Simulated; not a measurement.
# Bi2Te2Se (R-3m): a many-body input that goes wrong, and its mend

Aim: the G0W0 gap of Bi2Te2Se (R-3m). The first input has a fault.

Main program and level: unnamed code; G0W0 on LDA, plane waves, PAW.

## Step 1: Starting point

The structure is trigonal, space group R-3m (No. 166). Conventional cell: a = 4.322 Å, b = 4.322 Å, c = 31.757 Å, α = 90.00°, β = 90.00°, γ = 120.00°. Nearest to Bi lie 3 Te at 3.05 Å and 3 Se at 3.11 Å. Nearest to Te lie 3 Bi at 3.05 Å. Nearest to Se lie 6 Bi at 3.11 Å. Farther neighbours and most contacts between anions are not listed.

The cell and positions are those that the Materials Project relaxed with its own functionals (PBE, PBE+U or r2SCAN), kept fixed. Spin-orbit coupling is left out unless a step names it. The default PAW set here is soft_2. Its files were made with PBE.

## Step 2: First try

The input, input.yaml:

```yaml
crystal:
  lattice:
    - [2.1609687617, 1.2476358963, 10.5855712543]
    - [-2.1609687617, 1.2476358963, 10.5855712543]
    - [0.0, -2.4952717926, 10.5855712543]
  atoms:
    - { symbol: Bi, position: [0.60827876, 0.60827876, 0.60827876] }
    - { symbol: Bi, position: [0.39172124, 0.39172124, 0.39172124] }
    - { symbol: Te, position: [0.21959513, 0.21959513, 0.21959513] }
    - { symbol: Te, position: [0.78040487, 0.78040487, 0.78040487] }
    - { symbol: Se, position: [0.0, 0.0, 0.0] }
kpoints:
  mp_grid: { grid: [4, 4, 4] }
hamiltonian:
  xc: lda
scf:
  occupations: { method: fixed }
gw:
  n_empty_bands: 180
  ecut_chi: 60
  qp_bands: [v2, c2]
  qp_kpoints: band_edges
  screening: { model: contour_deformation }
  NOMEGA: 1
```

On the command line:

```bash
> dft run input.yaml --threads 3 --pin off --max-ram 92160MiB --backend cuda --events-out ev --progress --plain --runs-dir out --devices 1 --max-vram 13GiB  # rebuilt from the run's record
```

Numbers of over 12 decimals in the logs are rounded to 6 here.

What it wrote:

```text
Error: YAML parse error: error: line 24 column 3: unknown field `NOMEGA`, expected one of n_empty_bands, n_guard_bands, ecut_chi, ecutfock_ratio, q_mesh, qp_bands, qp_kpoints, plasmon_pole_fit_frequency, screening, pair_densities, static_remainder, bse
  --> <input>:24:3
   |
22 |   qp_kpoints: band_edges
23 |   screening: { model: contour_deformation }
24 |   NOMEGA: 1
   |   ^ unknown field `NOMEGA`, expected one of n_empty_bands, n_guard_bands, ecut_chi, ecutfock_ratio, q_mesh, qp_bands, qp_kpoints, plasmon_pole_fit_frequency, screening, pair_densities, static_remainder, bse
```

The job ended after 0.06 s (3 threads of AMD EPYC 7R13 (Zen 3), shared host; peak memory 0.028 GiB).

**Diagnosis.**

The program refused the input before any cycle.

The program's message: “Error: YAML parse error: error: line 24 column 3: unknown field `NOMEGA`, expected one of n_empty_bands, n_guard_bands, ecut_chi, ecutfock_ratio, q_mesh, qp_bands, qp_kpoints, plasmon_pole_fit_frequen …”

The fault: a keyword of another program. The key belongs to another code's input; here the screening cutoff is gw.ecut_chi and the count of bands gw.n_empty_bands.

## Step 3: A better input

Now the one-shot GW correction: screening in the RPA, then the self-energy of the levels asked for.

input.yaml, as its differences from that of step 2:

```diff
@@ -18,4 +18,4 @@
 gw:
-  n_empty_bands: 180
-  ecut_chi: 60
+  n_empty_bands: 167
+  ecut_chi: 57
   qp_bands: [v2, c2]
@@ -23,2 +23 @@
   screening: { model: contour_deformation }
-  NOMEGA: 1
```

What it wrote:

```text
GPUs: using 1 of 1 available (devices: 1).
[...]
device memory: the entry about to start is reckoned to put 4.9 GiB on a device that reports 41.5 GiB free (of which the cap on the GPU budget leaves the run 13.0 GiB)
GPU FFT provider: cuFFT
GPU libraries: cuBLAS 13.8.2, cuFFT 12.4.0, cuSOLVER 12.3.4
Crystal: 5 atoms, lattice volume = 171.239 Å³
Basis set: ecut = 420 eV, 3335 PW (Γ)
Bands: 47, of which v1, the nominal top of the filled ones, is band 39 counted from 1 (38 counted from 0)
Symmetry: 12 space group operations
[...]
k-points: 13 of 64
[...]
GPU buffer pool allocated for 421875 grid points (all kernels)
GPU transforms: local potential and band sums: pruned to the plane-wave sphere, on 75×75×75
[...]
SCF iter   1: F=—  HF=-43210.638762 eV  |F-HF|=—  |Δ(HF+E_count)|=         —  Δρ=3.90e-3  dr2=3.01e-2  ethr=1.77e-3  ⟨swp⟩=5.0  Hψ=2060  notcnv=0  defer=67
[...]
0    38      7.0618   -15.8140     1.4960   -14.4712  0.7435     7.2151     7.2151  root
     0    39      7.6482   -14.9430     0.5314   -14.7009  0.7606     7.9385     7.9374  root
     0    40      8.0157    -9.8618    -2.6494   -13.0731  0.7833     8.6050     8.5776  root
     0    41      9.0070   -10.0704    -2.8922   -13.5078  0.7651     9.5831     9.5521  root
     1    38      6.9358   -16.0378     1.6732   -14.5133  0.7376     7.0845     7.0845  root
     1    39      7.2761   -15.6451     1.2105   -14.6801  0.7465     7.5212     7.5216  root
     1    40      8.7691    -9.6833    -2.8959   -13.1159  0.7690     9.3302     9.3058  root
     1    41      9.7167   -10.2793    -3.1664   -14.0300  0.7517    10.3397    10.3010  root
[...]
12    38      6.9529   -15.7977     1.5830   -14.3594  0.7374     7.0975     7.0976  root
    12    39      7.0980   -14.6016     0.8067   -14.0702  0.7450     7.3712     7.3733  root
    12    40      8.4449   -10.1941    -2.7878   -13.4913  0.7564     8.9822     8.9543  root
    12    41      9.1672   -10.2183    -2.9777   -13.7418  0.7570     9.7503     9.7130  root
[key lines of the parts left out:]
SCF converged after 8 iterations
Free energy (F): -43210.629585 eV
Fermi energy:    7.648155 eV
```

It took 36 s on 1 × NVIDIA H100 80GB HBM3 (shared by 6 runs) with 3 threads; peak memory 1.4 GiB.

The column dr2 measures how far the density is from self-consistency, as an energy; F and HF (Harris–Foulkes) agree once it is small.

Numbers from this step:

| Item | Value |
| --- | --- |
| bands summed | 206 |
| RPA ε∞ on this mesh (eigenvalues) | 24.33, 30.03, 30.03 |
| plane waves in the screening matrix | 175 |
| q-points in the mesh | 64 |
| G0W0 gap on the mesh | 0.6402 eV |
| k of the valence top | 0, 0, 0 |
| k of the conduction bottom | 0, 0, 0 |
| starting gap on the mesh | 0.3676 eV |
| Z at the valence top | 0.7606 |
| Z at the conduction bottom | 0.7833 |
| least direct G0W0 gap on the computed points | 0.6402 eV |

The gap on the mesh goes from 0.37 eV to 0.64 eV, a correction of +0.27 eV. Between the two edge states, bare exchange in place of the xc potential would open the gap by 3.45 eV, and correlation takes back 3.18 eV.

## Step 4: Results

| Quantity | Value |
| --- | --- |
| first try | refused after 0.06 s |
| better run | G0W0 gap on the mesh 0.64 eV (4×4×4 mesh, 167 empty bands, screening to 57 eV) |

In words: The second run differs in: empty bands, screening cutoff (eV) and NOMEGA. Bands and cutoff are finite, so the gap is not at the basis limit. The miss can reach some tenths of an eV and take either sign; the mesh is an error of its own. Where an edge is built on 6p states of lead, bismuth or thallium, scalar-relativistic gaps usually stand too wide, by a few tenths to over one eV. With atoms this heavy and so narrow a gap, spin-orbit coupling can invert the bands. These scalar-relativistic gaps are then model values, not to be set against experiment, and a spin-orbit change taken from DFT can't simply be added. The RPA ε∞ on this mesh reaches over 25; with a narrow direct gap a coarse mesh can overstate it, and the correction is then too small.

[Paths, hosts, dates, memory and timing lines, banners, echoed tables and standing remarks are left out of the program output.]

[Logs are printed without paths, hosts, clocks, repeated set-up lines and the standing remarks that a program may print on its own settings, such as how far it seeks lower states.]

[Runs of the session that timed out or met a known fault of the program may be left out.]

[Cells called generated may have been cut or substituted from an entry of the Crystallography Open Database or the Materials Project.]

[Hosts, paths, dates, database ids (printed as entryN), source tags and the programs' standing remarks are cut or masked in the printed files.]
